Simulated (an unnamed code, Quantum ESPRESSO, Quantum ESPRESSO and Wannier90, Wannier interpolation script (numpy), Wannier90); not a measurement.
# Berry curvature and Hall response of NiPt

How large a transverse current does the Berry curvature of NiPt drive, and how does it follow the filling?

Main program and level: Quantum ESPRESSO and Wannier90; PBE, plane waves, spinors with spin–orbit coupling; Wannier interpolation.

**1. Set-up**

Symmetry: R-3m, No. 166, trigonal system. Conventional cell: a = 2.707 Å, b = 2.707 Å, c = 12.689 Å, α = 90.00°, β = 90.00°, γ = 120.00°. Nearest to Ni lie 6 Pt at 2.63 Å and 6 Ni at 2.71 Å. Nearest to Pt lie 6 Ni at 2.63 Å and 6 Pt at 2.71 Å. Farther neighbours are not listed.

The cell is taken from the Materials Project. The cell comes from a database of computed structures and need not be a phase that has been made.

**2. Self-consistent run**

Anomalous and spin Hall currents need spin–orbit coupling here, so the states are spinors from the start. The run fixes the density and the energy scale for the windows of the Wannier step. With the coupling on, the direction of the moments lowers the symmetry and decides which components may be finite.

Starting order: parallel moments, majority spin along (0.00, 0.00, 1.00).

Contents of scf.in:

```
&control
  calculation = 'scf', prefix = 'w', outdir = './tmp', pseudo_dir = './pseudo'
/
&system
  ibrav = 0, nat = 2, ntyp = 2
  ecutwfc = 83
  occupations = 'smearing', smearing = 'fd', degauss = 0.003675
  nbnd = 55
  noncolin = .true., lspinorb = .true.
  starting_magnetization(1) = 0.083, angle1(1) = 0.0000, angle2(1) = 0.0000
/
&electrons
  conv_thr = 1e-09, mixing_beta = 0.2, mixing_mode = 'TF', electron_maxstep = 100
/
CELL_PARAMETERS angstrom
 1.35359984 0.78150123 4.22964535
 -1.35359984 0.78150123 4.22964535
 0.00000000 -1.56300247 4.22964535
ATOMIC_SPECIES
 Ni 1.0 Ni.upf
 Pt 1.0 Pt.upf
ATOMIC_POSITIONS crystal
 Ni 0.00000000 0.00000000 0.00000000
 Pt 0.50000000 0.50000000 0.50000000
K_POINTS automatic
 9 9 9 0 0 0
```

On the command line:

```bash
$ OMP_NUM_THREADS=1 mpirun -n 4 pw.x -nk 4 -in scf.in > scf.out
```

Log:

```text
[excerpt: banner, timings and solver notes left out]
Program PWSCF v.7.5 starts
     bravais-lattice index     =            0
     lattice parameter (alat)  =       8.5212  a.u.
     unit-cell volume          =     181.1639 (a.u.)^3
     number of atoms/cell      =            2
     number of atomic types    =            2
     number of electrons       =        36.00
     number of Kohn-Sham states=           55
     kinetic-energy cutoff     =      83.0000  Ry
     charge density cutoff     =     332.0000  Ry
     scf convergence threshold =      1.0E-09
     mixing beta               =       0.2000
     number of iterations used =            8  TF        mixing
     Exchange-correlation= PBE
                           (   1   4   3   4   0   0   0)
     Noncollinear calculation with spin-orbit
     celldm(1)=   8.521151  celldm(2)=   0.000000  celldm(3)=   0.000000
     celldm(4)=   0.000000  celldm(5)=   0.000000  celldm(6)=   0.000000
     crystal axes: (cart. coord. in units of alat)
               a(1) = (   0.300186   0.173313   0.938004 )
               a(2) = (  -0.300186   0.173313   0.938004 )
               a(3) = (   0.000000  -0.346625   0.938004 )
     reciprocal axes: (cart. coord. in units 2 pi/alat)
               b(1) = (  1.665632  0.961653  0.355365 )
               b(2) = ( -1.665632  0.961653  0.355365 )
               b(3) = (  0.000000 -1.923306  0.355365 )
     PseudoPot. # 1 for Ni read from file:
     ./pseudo/Ni.upf
     Pseudo is Norm-conserving + core correction, Zval = 18.0
     Generated using ONCVPSP code by D. R. Hamann
     PseudoPot. # 2 for Pt read from file:
     ./pseudo/Pt.upf
     Pseudo is Norm-conserving + core correction, Zval = 18.0
     Generated using ONCVPSP code by D. R. Hamann
     atomic species   valence    mass     pseudopotential
     Ni               18.00     1.00000     Ni( 1.00)
     Pt               18.00     1.00000     Pt( 1.00)
     12 Sym. Ops., with inversion, found
   Cartesian axes
     site n.     atom                  positions (alat units)
         1        Ni     tau(   1) = (   0.0000000   0.0000000   0.0000000  )
         2        Pt     tau(   2) = (   0.0000000  -0.0000000   1.4070055  )
     number of k points=    85  Fermi-Dirac smearing, width (Ry)=  0.0037
                       cart. coord. in units 2pi/alat
        k(    1) = (   0.0000000   0.0000000   0.0000000), wk =   0.0013717
        k(    2) = (   0.0000000  -0.2137007   0.0394850), wk =   0.0082305
[... cut ...]
    17.8043  18.0586  18.3974  18.4264  18.6226  18.6748  18.8887  19.1827
    19.3102  19.6382  19.9850  20.0705  20.3814  20.6788  20.7267  21.2468
    32.7389  32.8384  35.0072  35.0769  36.6709  36.7196  37.0789  37.1508
    37.8992  37.9291  40.3192  40.3605  41.5617  41.6253  44.0278
          k =-0.0000-0.0000 0.4738 (  2322 PWs)   bands (ev):
   -82.6946 -81.8560 -77.9239 -77.7948 -44.3134 -44.0838 -43.0661 -43.0364
   -42.3216 -41.9835 -41.7543 -41.4135 -28.1121 -28.0194 -27.9995 -27.8583
    12.0406  12.0608  14.5820  14.5916  16.2926  16.4072  16.5852  16.6835
    17.4767  17.5959  18.2462  18.5866  18.6916  18.9585  19.1938  19.2371
    19.2859  19.3559  19.4980  19.6950  19.7845  19.8831  20.1467  20.2750
    33.0915  33.2171  36.4312  36.4498  37.1835  37.2215  41.4653  41.5385
    42.0969  42.1480  42.2013  42.2238  42.7321  42.8343  42.8359
          k =-0.0000 1.7096 0.1579 (  2318 PWs)   bands (ev):
   -82.6938 -81.8551 -77.9202 -77.7911 -44.3165 -44.0850 -43.0771 -43.0473
   -42.3262 -41.9856 -41.7544 -41.4184 -28.1218 -28.0538 -28.0181 -27.9022
    12.5652  12.5883  14.7410  14.7590  16.2259  16.3466  16.4393  16.5840
    17.5236  17.6772  18.0287  18.4346  18.6614  18.8442  18.9224  19.1841
    19.2854  19.4770  19.6908  19.7395  19.8875  20.1682  20.3435  20.6754
    33.8768  33.9900  36.1552  36.1987  37.0238  37.0537  38.7569  38.8182
    39.5098  39.5837  41.1952  41.2169  43.1853  43.2156  44.5487
     the Fermi energy is    20.7640 ev
!    total energy              =    -597.17372854 Ry
     estimated scf accuracy    <          2.4E-10 Ry
     smearing contrib. (-TS)   =      -0.00179215 Ry
     internal energy E=F+TS    =    -597.17193639 Ry
     The total energy is F=E-TS. E is the sum of the following terms:
     one-electron contribution =    -227.58133319 Ry
     hartree contribution      =     137.59633325 Ry
     xc contribution           =     -90.55092810 Ry
     ewald contribution        =    -416.63600835 Ry
     total magnetization       =     0.00    -0.00     0.95 Bohr mag/cell
     absolute magnetization    =     1.07 Bohr mag/cell
     convergence has been achieved in  17 iterations
     XML data file, charge density, pseudopotentials, collected wavefunctions
     Called by init_run:
     Called by electrons:
     Called by c_bands:
     Called by *egterg:
     Called by h_psi:
                                        0.00s GPU  (    1071 calls)
     General routines
     Parallel routines
=------------------------------------------------------------------------------=
   JOB DONE.
=------------------------------------------------------------------------------=
=------------------------------------------------------------------------------=
   JOB DONE.
=------------------------------------------------------------------------------=
```

Run time: 6 min. Hardware: 4 MPI ranks of Arm Neoverse V1, shared host.

Numbers from this step:

```yaml
fermi_energy: 20.76 eV
magnetization: 0, 0, 0.95 μB
absolute_magnetization: 1.07 μB
```

Spin moment in the sphere by atom:

```csv
atom,x (μB),y (μB),z (μB),size
Ni1,0.000,0.000,0.788,0.788
Pt2,0.000,0.000,0.212,0.212
```

The run ends ferromagnetic, in the typed pattern.

**3. Reference path**

A path that lies mostly off the mesh serves as the test of the interpolation.

Contents of bands.in:

```
&control
  calculation = 'bands', prefix = 'w', outdir = './tmp', pseudo_dir = './pseudo', verbosity = 'low'
/
&system
  ibrav = 0, nat = 2, ntyp = 2
  ecutwfc = 83
  occupations = 'smearing', smearing = 'fd', degauss = 0.003675
  nbnd = 55
  noncolin = .true., lspinorb = .true.
  starting_magnetization(1) = 0.083, angle1(1) = 0.0000, angle2(1) = 0.0000
/
&electrons
  conv_thr = 1e-09, mixing_beta = 0.2, mixing_mode = 'TF', electron_maxstep = 100, diago_full_acc = .true.
/
CELL_PARAMETERS angstrom
 1.35359984 0.78150123 4.22964535
 -1.35359984 0.78150123 4.22964535
 0.00000000 -1.56300247 4.22964535
ATOMIC_SPECIES
 Ni 1.0 Ni.upf
 Pt 1.0 Pt.upf
ATOMIC_POSITIONS crystal
 Ni 0.00000000 0.00000000 0.00000000
 Pt 0.50000000 0.50000000 0.50000000
K_POINTS crystal_b
6
 0.00000000 0.00000000 0.00000000 10
 0.50000000 0.50000000 0.50000000 10
 0.81057397 0.18942603 0.50000000 10
 0.50000000 -0.18942603 0.18942603 10
 0.50000000 0.00000000 -0.00000000 10
 0.00000000 0.00000000 0.00000000 10
```

On the command line:

```bash
$ OMP_NUM_THREADS=1 mpirun -n 4 pw.x -nk 4 -in bands.in > bands.out
```

Log:

```text
[excerpt: banner, timings and solver notes left out]
[banner, memory and clock lines left out]
     bravais-lattice index     =            0
     lattice parameter (alat)  =       8.5212  a.u.
     unit-cell volume          =     181.1639 (a.u.)^3
     number of atoms/cell      =            2
     number of atomic types    =            2
     number of electrons       =        36.00
     number of Kohn-Sham states=           55
     kinetic-energy cutoff     =      83.0000  Ry
     charge density cutoff     =     332.0000  Ry
     Exchange-correlation= PBE
[...]
-82.6944 -81.8558 -77.9239 -77.7948 -44.3145 -44.0867 -43.0666 -43.0343
   -42.3215 -41.9827 -41.7528 -41.4134 -28.1087 -28.0158 -27.9994 -27.8582
    10.9554  10.9609  14.2414  14.3547  16.1566  16.2895  17.2004  17.3891
    17.9235  18.0905  18.1244  18.6471  18.7146  19.0074  19.4382  19.5145
    19.9950  20.0563  20.2051  20.6071  20.6101  20.6419  20.9524  21.2353
    27.0515  27.2950  35.9401  35.9561  39.0884  39.1837  39.7273  39.7961
    40.0874  40.1526  42.7618  42.7792  43.8298  43.8595  45.1638
     XML data file, pseudopotentials, collected wavefunctions
                                        0.00s GPU  (     536 calls)
                                        0.00s GPU  (     536 calls)
```

Run time: 90 s. Hardware: 4 MPI ranks.

**4. States on the Wannier mesh**

This interface needs every point of a uniform mesh, without symmetry, and many empty states for the outer window.

Contents of nscf.in:

```
&control
  calculation = 'nscf', prefix = 'w', outdir = './tmp', pseudo_dir = './pseudo', verbosity = 'low'
/
&system
  ibrav = 0, nat = 2, ntyp = 2
  ecutwfc = 83
  occupations = 'smearing', smearing = 'fd', degauss = 0.003675
  nbnd = 90
  noncolin = .true., lspinorb = .true.
  starting_magnetization(1) = 0.083, angle1(1) = 0.0000, angle2(1) = 0.0000
  nosym = .true., noinv = .true.
/
&electrons
  conv_thr = 1e-09, mixing_beta = 0.2, mixing_mode = 'TF', electron_maxstep = 100, diago_full_acc = .true.
/
CELL_PARAMETERS angstrom
 1.35359984 0.78150123 4.22964535
 -1.35359984 0.78150123 4.22964535
 0.00000000 -1.56300247 4.22964535
ATOMIC_SPECIES
 Ni 1.0 Ni.upf
 Pt 1.0 Pt.upf
ATOMIC_POSITIONS crystal
 Ni 0.00000000 0.00000000 0.00000000
 Pt 0.50000000 0.50000000 0.50000000
K_POINTS crystal
216
 0.0000000000 0.0000000000 0.0000000000 0.00462963
 0.0000000000 0.0000000000 0.1666666667 0.00462963
 0.0000000000 0.0000000000 0.3333333333 0.00462963
 ... (the rest of the uniform mesh)
```

On the command line:

```bash
$ OMP_NUM_THREADS=1 mpirun -n 4 pw.x -nk 4 -in nscf.in > nscf.out
```

Log:

```text
[excerpt: banner, timings and solver notes left out]
[banner, memory and clock lines left out]
     bravais-lattice index     =            0
     lattice parameter (alat)  =       8.5212  a.u.
     unit-cell volume          =     181.1639 (a.u.)^3
     number of atoms/cell      =            2
     number of atomic types    =            2
     number of electrons       =        36.00
     number of Kohn-Sham states=           90
     kinetic-energy cutoff     =      83.0000  Ry
     charge density cutoff     =     332.0000  Ry
[...]
new r_m :   0.2406 (alat units)  2.0499 (a.u.) for type    2
     The potential is recalculated from file :
     ./tmp/w.save/charge-density
     Starting wfcs are   40 randomized atomic wfcs +   50 random wfcs
     Band Structure Calculation
     End of band structure calculation
     Number of k-points >= 100: set verbosity='high' to print the bands.
     the Fermi energy is    20.7310 ev
     (compare with:    20.7640 eV, computed in scf)
     XML data file, pseudopotentials, collected wavefunctions
                                        0.00s GPU  (    1845 calls)
                                        0.00s GPU  (    1845 calls)
```

Elapsed: 12 min, on 4 MPI ranks.

**5. The interface to Wannier90**

Overlaps between neighbouring points give spreads and the position operator; the spin matrices serve the spin current.

Contents of pw2wan.in:

```
&inputpp
  outdir = './tmp', prefix = 'w', seedname = 'w'
  write_mmn = .true., write_amn = .true., write_spn = .true., spn_formatted = .true.
/
```

On the command line:

```bash
$ OMP_NUM_THREADS=1 mpirun -n 4 pw2wannier90.x -in pw2wan.in > pw2wannier90.out
```

Log:

```text
[excerpt: banner, timings and solver notes left out]
[banner, memory and clock lines left out]
     Reading nscf_save data
     ./tmp/w.save/
     IMPORTANT: XC functional enforced from input :
     Exchange-correlation= PBE
                           (   1   4   3   4   0   0   0)
     Any further DFT definition will be discarded
     Please, verify this is what you really want
     Reading collected, re-writing distributed wavefunctions
      Spin CASE ( non-collinear )
  Wannier mode is: standalone
  -----------------
  *** Reading nnkp
  -----------------
[...]
0.000000    0.000000    0.000000  1  1  1    1.000000
[... cut ...]
  *** Compute  A projections
  Number of local k points =      216
  AMN calculated
  ---------------
  *** Compute  M
  ---------------
  Number of local k points =      216
  MMN calculated
  ------------------
  *** Compute  Spin
  ------------------
  Number of local k points =      216
  SPIN calculated
  *** Orbital terms are not computed
  *** SHC terms are not computed
  ----------------
  *** Write bands
  ----------------
  *** Plot info is not printed
  *** Parity info is not printed
  ------------
  *** Stop pp
  ------------
     Internal routines:
     Internal routines:
```

Elapsed: 1.9 min, on 4 MPI ranks.

**6. Wannier90**

The subspace is chosen for smoothness across the zone with the frozen states kept; with no localisation steps the functions are the projections of the trial orbitals on that subspace.

Contents of w.win:

```
num_wann = 36
num_bands = 74
exclude_bands = 1-16
dis_win_max = 67.02
dis_froz_max = 23.76
dis_num_iter = 100
dis_conv_tol = 1e-7
dis_mix_ratio = 0.8
num_iter = 0
conv_tol = 1e-6
conv_window = 4
num_print_cycles = 50
guiding_centres = true
spinors = true
spn_formatted = true
write_u_matrices = true
begin projections
f=0.000000,0.000000,0.000000:s;p;d
f=0.500000,0.500000,0.500000:s;p;d
end projections
begin unit_cell_cart
ang
 1.35359984 0.78150123 4.22964535
 -1.35359984 0.78150123 4.22964535
 0.00000000 -1.56300247 4.22964535
end unit_cell_cart
begin atoms_frac
Ni 0.00000000 0.00000000 0.00000000
Pt 0.50000000 0.50000000 0.50000000
end atoms_frac
mp_grid = 6 6 6
begin kpoints
 0.0000000000 0.0000000000 0.0000000000
 0.0000000000 0.0000000000 0.1666666667
 0.0000000000 0.0000000000 0.3333333333
 ... (the rest of the uniform mesh)
end kpoints
```

On the command line:

```bash
$ OMP_NUM_THREADS=1 mpirun -n 4 wannier90.x w > wannier90.out
```

Log:

```text
[excerpt: banners, tables of k-points and intermediate centres left out]
                                    SYSTEM
                                    ------
                              Lattice Vectors (Ang)
                    a_1     1.353600   0.781501   4.229645
                    a_2    -1.353600   0.781501   4.229645
                    a_3     0.000000  -1.563002   4.229645
                   Unit Cell Volume:      26.84573  (Ang^3)
                        Reciprocal-Space Vectors (Ang^-1)
                    b_1     2.320917   1.339982   0.495170
                    b_2    -2.320917   1.339982   0.495170
                    b_3     0.000000  -2.679964   0.495170
 *----------------------------------------------------------------------------*
 |   Site       Fractional Coordinate          Cartesian Coordinate (Ang)     |
 +----------------------------------------------------------------------------+
 | ni   1   0.00000   0.00000   0.00000   |    0.00000   0.00000   0.00000    |
 | pt   1   0.50000   0.50000   0.50000   |    0.00000  -0.00000   6.34447    |
 *----------------------------------------------------------------------------*
                                ------------
                                K-POINT GRID
                                ------------
             Grid size =  6 x  6 x  6      Total points =  216
 *---------------------------------- MAIN ------------------------------------*
 |  Number of Wannier Functions               :                36             |
 |  Number of Objective Wannier Functions     :                36             |
 |  Number of input Bloch states              :                74             |
[... cut ...]
  WF centre and spread    4  (  0.000000, -0.000000,  0.000000 )     1.59516564
  WF centre and spread    5  (  0.000000,  0.000000,  0.000000 )     1.54967723
  WF centre and spread    6  ( -0.000000,  0.000000,  0.000000 )     1.56867534
  WF centre and spread    7  ( -0.000000, -0.000000,  0.000000 )     1.54967725
  WF centre and spread    8  (  0.000000,  0.000000, -0.000000 )     1.56867536
  WF centre and spread    9  (  0.000000, -0.000000, -0.000000 )     0.49914107
  WF centre and spread   10  ( -0.000000,  0.000000,  0.000000 )     0.51149010
  WF centre and spread   11  ( -0.000000,  0.000000, -0.000000 )     0.51771008
  WF centre and spread   12  (  0.000000, -0.000000,  0.000000 )     0.52599926
  WF centre and spread   13  ( -0.000000, -0.000000,  0.000000 )     0.51771008
  WF centre and spread   14  ( -0.000000, -0.000000, -0.000000 )     0.52599926
  WF centre and spread   15  (  0.000000, -0.000000,  0.000000 )     0.48493824
  WF centre and spread   16  ( -0.000000,  0.000000, -0.000000 )     0.49816039
  WF centre and spread   17  ( -0.000000,  0.000000,  0.000000 )     0.48493824
  WF centre and spread   18  (  0.000000, -0.000000, -0.000000 )     0.49816040
  WF centre and spread   19  ( -0.000000, -0.000000,  6.344468 )     1.89375200
  WF centre and spread   20  (  0.000000, -0.000000,  6.344468 )     1.90160266
  WF centre and spread   21  (  0.000000, -0.000000,  6.344468 )     2.10622592
  WF centre and spread   22  (  0.000000,  0.000000,  6.344468 )     2.12167666
  WF centre and spread   23  ( -0.000000,  0.000000,  6.344468 )     1.95731837
  WF centre and spread   24  (  0.000000, -0.000000,  6.344468 )     1.96446435
  WF centre and spread   25  ( -0.000000, -0.000000,  6.344468 )     1.95732232
  WF centre and spread   26  ( -0.000000, -0.000000,  6.344468 )     1.96446879
  WF centre and spread   27  (  0.000000, -0.000000,  6.344468 )     0.82283471
  WF centre and spread   28  (  0.000000, -0.000000,  6.344468 )     0.82489528
  WF centre and spread   29  ( -0.000000,  0.000000,  6.344468 )     0.85252089
  WF centre and spread   30  (  0.000000, -0.000000,  6.344468 )     0.85474503
  WF centre and spread   31  (  0.000000, -0.000000,  6.344468 )     0.85252092
  WF centre and spread   32  (  0.000000,  0.000000,  6.344468 )     0.85474506
  WF centre and spread   33  ( -0.000000,  0.000000,  6.344468 )     0.81352982
  WF centre and spread   34  ( -0.000000,  0.000000,  6.344468 )     0.81504372
  WF centre and spread   35  (  0.000000, -0.000000,  6.344468 )     0.81352982
  WF centre and spread   36  (  0.000000,  0.000000,  6.344468 )     0.81504372
  Sum of centres and spreads (  0.000000, -0.000000,114.200424 )    41.75905880
         Spreads (Ang^2)       Omega I      =    23.245823906
        ================       Omega D      =     0.000665642
                               Omega OD     =    18.512568959
    Final Spread (Ang^2)       Omega Total  =    41.759058507
 Writing checkpoint file w.chk... done
 *---------------------------------------------------------------------------*
 |                               PLOTTING                                    |
 *---------------------------------------------------------------------------*
 *===========================================================================*
 *===========================================================================*
 All done: wannier90 exiting
```

Read from the output:

```
gauge-invariant spread : 23.25 Å²
diagonal spread        : 6.66e-4 Å²
off-diagonal spread    : 18.51 Å²
total spread           : 41.76 Å²
```

[end of part 1 of 3]

[Logs and program files are shortened in this print: banners, set-up blocks, solver, clock and traceback lines can be left out without a mark of their own.]

[Logs are printed without paths, hosts, clocks, repeated set-up lines and the standing remarks that a program may print on its own settings, such as how far it seeks lower states.]

[Hosts, paths, dates, database ids (printed as entryN), source tags and the programs' standing remarks are cut or masked in the printed files.]

[Where a cell is said to come from a database of computed structures, the database is the Materials Project.]

[Lattice constants of own cells that a recipe calls measured were typed without a cited source.]
